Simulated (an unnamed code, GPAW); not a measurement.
## ZrBr (model structure): what the settings do to the optical spectrum

Aim: to see which settings the spectrum of ZrBr (model structure) depends on. The cell was made here by substitution or stacking, whether or not such a phase is known. The cell is first relaxed with the unnamed code.

Program: GPAW 26.7.0. Level of theory: DFT, LDA, plane-wave PAW (GPAW data sets), scalar-relativistic, RPA, optical limit. Results are calculated unless marked as measured.

## Step 1: Starting point

The cell holds 4 atoms: 2 Zr and 2 Br. Cell: a = 3.609 Å, b = 3.609 Å, c = 38.384 Å, α = 90.0°, β = 90.0°, γ = 60.0°. All Cl replaced by Br in a single layer of ZrCl. Vacuum lies along c. The height across the vacuum is the one that the program set for its solve, not the one typed.

## Step 2: Relaxation

Spectra hang on bond lengths, so the cell is first brought to its minimum.

This step: DFT, LDA, plane-wave PAW, default files, scalar-relativistic, relaxation (unnamed code).

input.yaml reads:

```yaml
crystal:
  lattice:
    - [3.6094296019, 0.0, 0.0]
    - [1.8047148009, 3.1258577284, 0.0]
    - [0.0, 0.0, 22.888944]
  atoms:
    - { symbol: Zr, position: [0.3333333333, 0.3333333333, 0.54816426] }
    - { symbol: Zr, position: [0.6666666667, 0.6666666667, 0.45183574] }
    - { symbol: Br, position: [0.0, 0.0, 0.34071272] }
    - { symbol: Br, position: [0.0, 0.0, 0.65928728] }
  periodic: [true, true, false]
kpoints:
  mp_grid: { grid: [7, 7, 1] }
scf:
  occupations: { method: fermi_dirac, width: 0.05 }
hamiltonian:
  xc: lda
output:
  forces: true
  stress: true
relax:
  f_tol: 0.02
  max_steps: 50
  cell: {}
```

On the command line:

```
$ dft run input.yaml --threads 1 --pin off --max-ram 4096MiB --backend cpu --events-out ev --progress --plain --runs-dir out
```

Numbers of over 12 decimals in the logs are rounded to 6 here.

Output:

```text
[...]
F+E_penalty+E_count = -13546.77505167 eV   max|allowed force component| = 5.237e-3 eV/Å   (the final SCF, on the basis selected at the relaxed cell)
  cell:  # Å, volume = 394.1118 Å³
    - [3.443271, 2.7538630420426e-11, 0]
    - [1.721635, 2.981960, 0]
    - [0, 0, 38.383671]
  atoms:
    - { symbol: Zr, position: [0.333333, 0.333333, 0.328419] }
    - { symbol: Zr, position: [0.666667, 0.666667, 0.267901] }
    - { symbol: Br, position: [0, 0, 0.219531] }
    - { symbol: Br, position: [0, 0, 0.376788] }
[key lines of the parts left out:]
SCF converged after 6 iterations
Free energy (F): -13546.775052 eV
Fermi energy:    -3.772687 eV
P = ½ c Tr σ = -0.0473 N/m
```

The job ended after 36 s (1 thread of Arm Neoverse V2, shared host; peak memory 0.5 GiB).

With the open boundary the program solves in a cell lengthened to 38.4 Å along the normal; volumes below are of that cell.

Step by step:

```
step  energy less that of the first step (eV)  largest force component (eV/Å)  volume (Å³)
   1                                   0.0000                          3.0810       433.07
   2                                  -1.6234                          2.0437       425.74
   3                                  -2.3801                          1.1614       417.06
   4                                  -2.7971                          0.8010       403.31
   5                                  -2.8726                          0.1066       393.67
   6                                  -2.8760                          0.0489       393.08
   7                                  -2.8763                          0.0051       394.11
  8*                                  -2.8748                          0.0052       394.11
```

Relaxation steps marked * repeat the geometry before them on a plane-wave basis chosen anew for their cell, so energy and pressure can jump there.

The run keeps the 12 symmetry operations that it works with, so distortions that break them were not tested.

```
cell as run  before  after  change
      a (Å)   3.609  3.443  -4.6 %
      b (Å)   3.609  3.443  -4.6 %
```

The atoms that moved most (Å, along periodic axes as changes of fractional coordinates times the final cell, across vacuum about the mean position):

```
atom     dx     dy      dz  length
 Br4  0.000  0.000  -0.628   0.628
 Br3  0.000  0.000   0.628   0.628
 Zr2  0.000  0.000  -0.059   0.059
 Zr1  0.000  0.000   0.059   0.059
```

Final coordinates:

```xyz
4
Lattice="3.4433 0.0000 0.0000 1.7216 2.9820 0.0000 0.0000 0.0000 38.3837" Properties=species:S:1:pos:R:3
Zr    1.7216    0.9940   12.6059
Zr    3.4433    1.9880   10.2830
Br    0.0000    0.0000    8.4264
Br    0.0000    0.0000   14.4625
```

The relaxation ends with a largest force component of 0.0052 eV/Å.

## Step 3: Ground state

First the ground state: is it a metal or has it a gap?

This step: DFT, LDA, plane-wave PAW (GPAW data sets), scalar-relativistic, ground state (GPAW 26.7.0).

The cell differs from the one that the last finished run ended in (c 38.384 → 22.889 Å).

gs.py reads:

```python
from ase import Atoms
from ase.dft.bandgap import bandgap
from gpaw import GPAW, PW, FermiDirac

atoms = Atoms(['Zr', 'Zr', 'Br', 'Br'],
              cell=[[3.443270705410, 0.000000000000, 0.000000000000],
                    [1.721635352705, 2.981959902992, 0.000000000000],
                    [0.000000000000, 0.000000000000, 22.888944000000]],
              scaled_positions=[[0.333333333333, 0.333333333333, 0.550743178300],
                                [0.666666666667, 0.666666666667, 0.449256821700],
                                [0.000000000000, 1.000000000000, 0.368143810500],
                                [1.000000000000, 0.000000000000, 0.631856189500]],
              pbc=[True, True, False])
atoms.calc = GPAW(mode=PW(400), xc='LDA', kpts={'size': (8, 8, 1), 'gamma': True},
                  occupations=FermiDirac(0.05), maxiter=150, txt='gs.txt')
print('energy (eV)', atoms.get_potential_energy())
print('Fermi level (eV)', atoms.calc.get_fermi_level())
print('valence electrons', atoms.calc.get_number_of_electrons())
print('gap (eV)', bandgap(atoms.calc, output=None)[0])
print('direct gap (eV)', bandgap(atoms.calc, direct=True, output=None)[0])
atoms.calc.write('gs.gpw')
```

On the command line:

```
$ OMP_NUM_THREADS=1 python gs.py
```

Output:

```text
__  _  _
 | _ |_)|_||  |
 |__||  | ||/\| - 26.7.0

Versions:
  Python: 3.12.14
  ASE:    3.29.0
  Numpy:  2.5.5
  Scipy:  1.18.1
  Libxc:  7.0.0

Input parameters:
  mode=PW(ecut=400.0),
  kpts=MonkhorstPack(size=(8, 8, 1), gamma=True),
  maxiter=150,
  occupations=Occupations(name='fermi-dirac', width=0.05, fixmagmom=False),
  xc=XC(name='LDA')

Diagonalizing LCAO Hamiltonian
Converting LCAO to pw mode

           Br

[...]
|          0 |       -48.419 |     2.000 |
|        ... |               |           |
|         10 |        -5.723 |     2.000 |
|         11 |        -5.322 |     2.000 |
[...]
|         25 |         4.207 |     0.000 |
|         26 |         4.207 |     0.000 |

No gap
No difference between direct/indirect transitions
vacuum-level: 4.635  # V

--- standard output ---
energy (eV) -24.679717
Fermi level (eV) 0.863330
valence electrons 38.0
gap (eV) 0.0
direct gap (eV) 0.0
[key lines of the parts left out:]
Converged in 10 steps
Free energy:     -24.682460
dipole moment: (-40.997271, -23.669785, -0.000030)  # |e|*Ang
```

Read-outs, printed or worked out from the files:

```
energy       : -24.68 eV
Fermi energy : 0.8633 eV
electrons    : 38
```

There are states at the Fermi level within the smearing, so the occupations stay smeared and the carriers get a Drude term.

## Step 4: Bands for the response

The response needs many more empty bands than the density does.

This step: DFT, LDA, plane-wave PAW (GPAW data sets), scalar-relativistic, bands at fixed density (GPAW 26.7.0).

nscf.py reads:

```python
from ase.dft.bandgap import bandgap
from gpaw import GPAW, FermiDirac

calc = GPAW('gs.gpw').fixed_density(kpts={'size': (30, 30, 1), 'gamma': True}, nbands=68, convergence={'bands': 62},
                                    occupations=FermiDirac(0.05), txt='nscf.txt')
print('gap (eV)', bandgap(calc, output=None)[0])
print('direct gap (eV)', bandgap(calc, direct=True, output=None)[0])
print('top band over the Fermi level (eV)', min(calc.get_eigenvalues(kpt=k)[61] for k in range(len(calc.get_ibz_k_points()))) - calc.get_fermi_level())
calc.write('full.gpw', mode='all')
```

On the command line:

```
$ OMP_NUM_THREADS=1 python nscf.py
```

Output:

```text
Diagonalizing LCAO Hamiltonian
Converting LCAO to pw mode
convergence criteria:
- Maximum integral of absolute [eigenst]ate change: 4e-08 eV^2 / valence electron
maximum number of iterations: 150

SCF iterations
|iter     |      energy | eigst |  dens |
|iter:   1||             | +3.16 |       |
|iter:   2||             | +2.03 |       |
|iter:   3||             | +1.10 |       |
[...]
|iter:  20||             | -7.16 |       |
|iter:  21||             | -7.38 |       |
|iter:  22||             | -7.59c|       |
SCF steps: 22
  __  _  _
 | _ |_)|_||  |
 |__||  | ||/\| - 26.7.0

Versions:
  Python: 3.12.14
  ASE:    3.29.0
  Numpy:  2.5.5
  Scipy:  1.18.1
  Libxc:  7.0.0

Input parameters:
  mode=PW(ecut=400.0),
  convergence={'bands': 62},
  gpts=array([ 16,  16, 108]),
  kpts=MonkhorstPack(size=(30, 30, 1), gamma=True),
  maxiter=150,
  nbands=68,
  occupations=Occupations(name='fermi-dirac', width=0.05, fixmagmom=False),
  parallel={},
  xc=XC(name='LDA')

--- standard output ---
gap (eV) 0.0
direct gap (eV) 0.0
top band over the Fermi level (eV) 16.147467
```

## Step 5: Dielectric function, RPA

Transitions between filled and empty bands, summed over the zone, give the optical response, so mesh, band count and broadening shape it.

The induced potential is part of this response.

This step: DFT, LDA, plane-wave PAW (GPAW data sets), scalar-relativistic, RPA, optical limit (GPAW 26.7.0).

df.py reads:

```python
from gpaw.response.df import DielectricFunction

df = DielectricFunction('full.gpw', frequencies={'type': 'nonlinear', 'domega0': 0.03, 'omega2': 8},
                        ecut=50,
                        eta=0.2,
                        nbands=62,
                        truncation='2D',
                        rate=0.03,
                        txt='df.txt')
for direction in ['x', 'z']:
    df.get_polarizability(xc='RPA', direction=direction, filename=f'df_{direction}.csv')
```

On the command line:

```
$ OMP_NUM_THREADS=1 python df.py
```

Output:

```text
Using integrator: PointIntegrator
NonLinearFrequencyDescriptor(from 0.000 to 69.002 eV, 504 points)
Nonperiodic BCs:  [False False  True]
Using integrator: PointIntegrator
NonLinearFrequencyDescriptor(from 0.000 to 69.002 eV, 504 points)
Nonperiodic BCs:  [False False  True]
Using integrator: PointIntegrator

Calculating chi0 body with:
    Ground state adapter containing:
    Number of spins: 1
    Number of kpoints: 900
    Number of irreducible kpoints: 91
    Number of completely occupied states: 18
    Number of partially occupied states: 21

[...]
Integral kind: spectral function wings

Calculating drude chi0 with:
    Number of frequency points:504
    Plasma frequency decay rate: 0.03 eV

    Ground state adapter containing:
    Number of spins: 1
    Number of kpoints: 900
    Number of irreducible kpoints: 91
    Number of completely occupied states: 18
    Number of partially occupied states: 21

Symmetries of q_c:
    Direct symmetries (Uq -> q): 12
    Indirect symmetries (TUq -> q): 0
In total 12 allowed symmetries.

91 groups of equivalent kpoints. 89.888889% reduction.

Integral kind: intraband
Plasma frequency:
[[0.77+0.j 0.  +0.j 0.  +0.j]
 [0.  +0.j 0.77+0.j 0.  -0.j]
 [0.  +0.j 0.  +0.j 0.  +0.j]]
```

Numbers from this step:

| Property | Result |
| --- | --- |
| strongest absorbance peak | 2.952 eV |
| peak absorbance | 15.32 % |

Absorbance of the free sheet, E ∥ x against photon energy; read off at these points:

```
photon energy (eV)  absorbance of the free sheet, E ∥ x (%)
              0.50                                     2.04
              1.00                                     3.27
              1.50                                     4.81
              2.00                                     5.75
              2.50                                     8.90
              2.94                                     15.3
              3.00                                     15.2
              3.50                                     9.67
              4.00                                     9.38
              4.50                                     14.4
              5.00                                     14.6
              5.17                                     14.7
              5.50                                     13.2
              6.00                                     12.3
              6.28                                     13.3
              6.50                                     12.9
              7.00                                     11.7
              7.50                                     9.64
              8.00                                     10.1
              8.50                                     10.9
              9.00                                     12.1
              9.50                                     12.8
             10.00                                     12.0
             10.50                                     13.1
             11.00                                     12.5
             11.50                                     11.0
             12.00                                     10.5
             12.50                                     9.70
             13.00                                     9.66
             13.50                                     10.1
             14.00                                     9.93
             14.50                                     9.73
             15.00                                     8.51
             15.50                                     7.36
             16.00                                     7.42
```

## Step 6: Carrier damping, 0.4 eV

The carriers' scattering rate is a typed number in the Drude term.

df.py, as its differences from that of step 5:

```diff
@@ -7,5 +7,5 @@
                         truncation='2D',
-                        rate=0.03,
+                        rate=0.4,
                         txt='df.txt')
-for direction in ['x', 'z']:
+for direction in ['x']:
     df.get_polarizability(xc='RPA', direction=direction, filename=f'df_{direction}.csv')
```

On the command line:

```
$ OMP_NUM_THREADS=1 python df.py
```

Output:

```text
Using integrator: PointIntegrator
NonLinearFrequencyDescriptor(from 0.000 to 69.002 eV, 504 points)
Nonperiodic BCs:  [False False  True]
Using integrator: PointIntegrator
NonLinearFrequencyDescriptor(from 0.000 to 69.002 eV, 504 points)
Nonperiodic BCs:  [False False  True]
Using integrator: PointIntegrator

Calculating chi0 body with:
    Ground state adapter containing:
    Number of spins: 1
    Number of kpoints: 900
    Number of irreducible kpoints: 91
    Number of completely occupied states: 18
    Number of partially occupied states: 21

[...]
Integral kind: spectral function wings

Calculating drude chi0 with:
    Number of frequency points:504
    Plasma frequency decay rate: 0.4 eV

    Ground state adapter containing:
    Number of spins: 1
    Number of kpoints: 900
    Number of irreducible kpoints: 91
    Number of completely occupied states: 18
    Number of partially occupied states: 21

Symmetries of q_c:
    Direct symmetries (Uq -> q): 12
    Indirect symmetries (TUq -> q): 0
In total 12 allowed symmetries.

91 groups of equivalent kpoints. 89.888889% reduction.

Integral kind: intraband
Plasma frequency:
[[0.77+0.j 0.  +0.j 0.  +0.j]
 [0.  +0.j 0.77+0.j 0.  -0.j]
 [0.  +0.j 0.  +0.j 0.  +0.j]]
```

Numbers from this step:

| Property | Result |
| --- | --- |
| peak absorbance | 15.36 % |

The runs together. The absorbance of the free sheet by photon energy; read off at these points:

```
photon energy (eV)  base run (%)  carrier damping, 0.4 eV (%)
              0.50          2.04                            -
              1.00          3.27                            -
              1.50          4.81                         4.99
              2.00          5.75                         5.86
              2.50          8.90                         8.97
              2.94          15.3                         15.3
              3.00          15.2                         15.2
              3.50          9.67                         9.71
              4.00          9.38                         9.40
              4.50          14.4                         14.4
              5.00          14.6                         14.6
              5.17          14.7                         14.7
              5.50          13.2                         13.3
              6.00          12.3                         12.3
              6.28          13.3                         13.3
              6.50          12.9                         12.9
              7.00          11.7                         11.7
              7.50          9.64                         9.65
              8.00          10.1                         10.1
              8.50          10.9                         10.9
              9.00          12.1                         12.2
              9.50          12.8                         12.8
             10.00          12.0                         12.0
             10.50          13.1                         13.1
             11.00          12.5                         12.6
             11.50          11.0                         11.0
             12.00          10.5                         10.5
             12.50          9.70                         9.71
             13.00          9.66                         9.66
             13.50          10.1                         10.1
             14.00          9.93                         9.93
             14.50          9.73                         9.74
             15.00          8.51                         8.51
             15.50          7.36                         7.36
             16.00          7.42                         7.42
```

The strongest peak stays at 2.95 eV.

(Part 1 of 2 ends here.)

[Machine, clock and banner lines and Python warnings are left out of the logs.]

[Logs are printed without paths, hosts, clocks, repeated set-up lines and the standing remarks that a program may print on its own settings, such as how far it seeks lower states.]

[Hosts, paths, dates, database ids (printed as entryN), source tags and the programs' standing remarks are cut or masked in the printed files.]
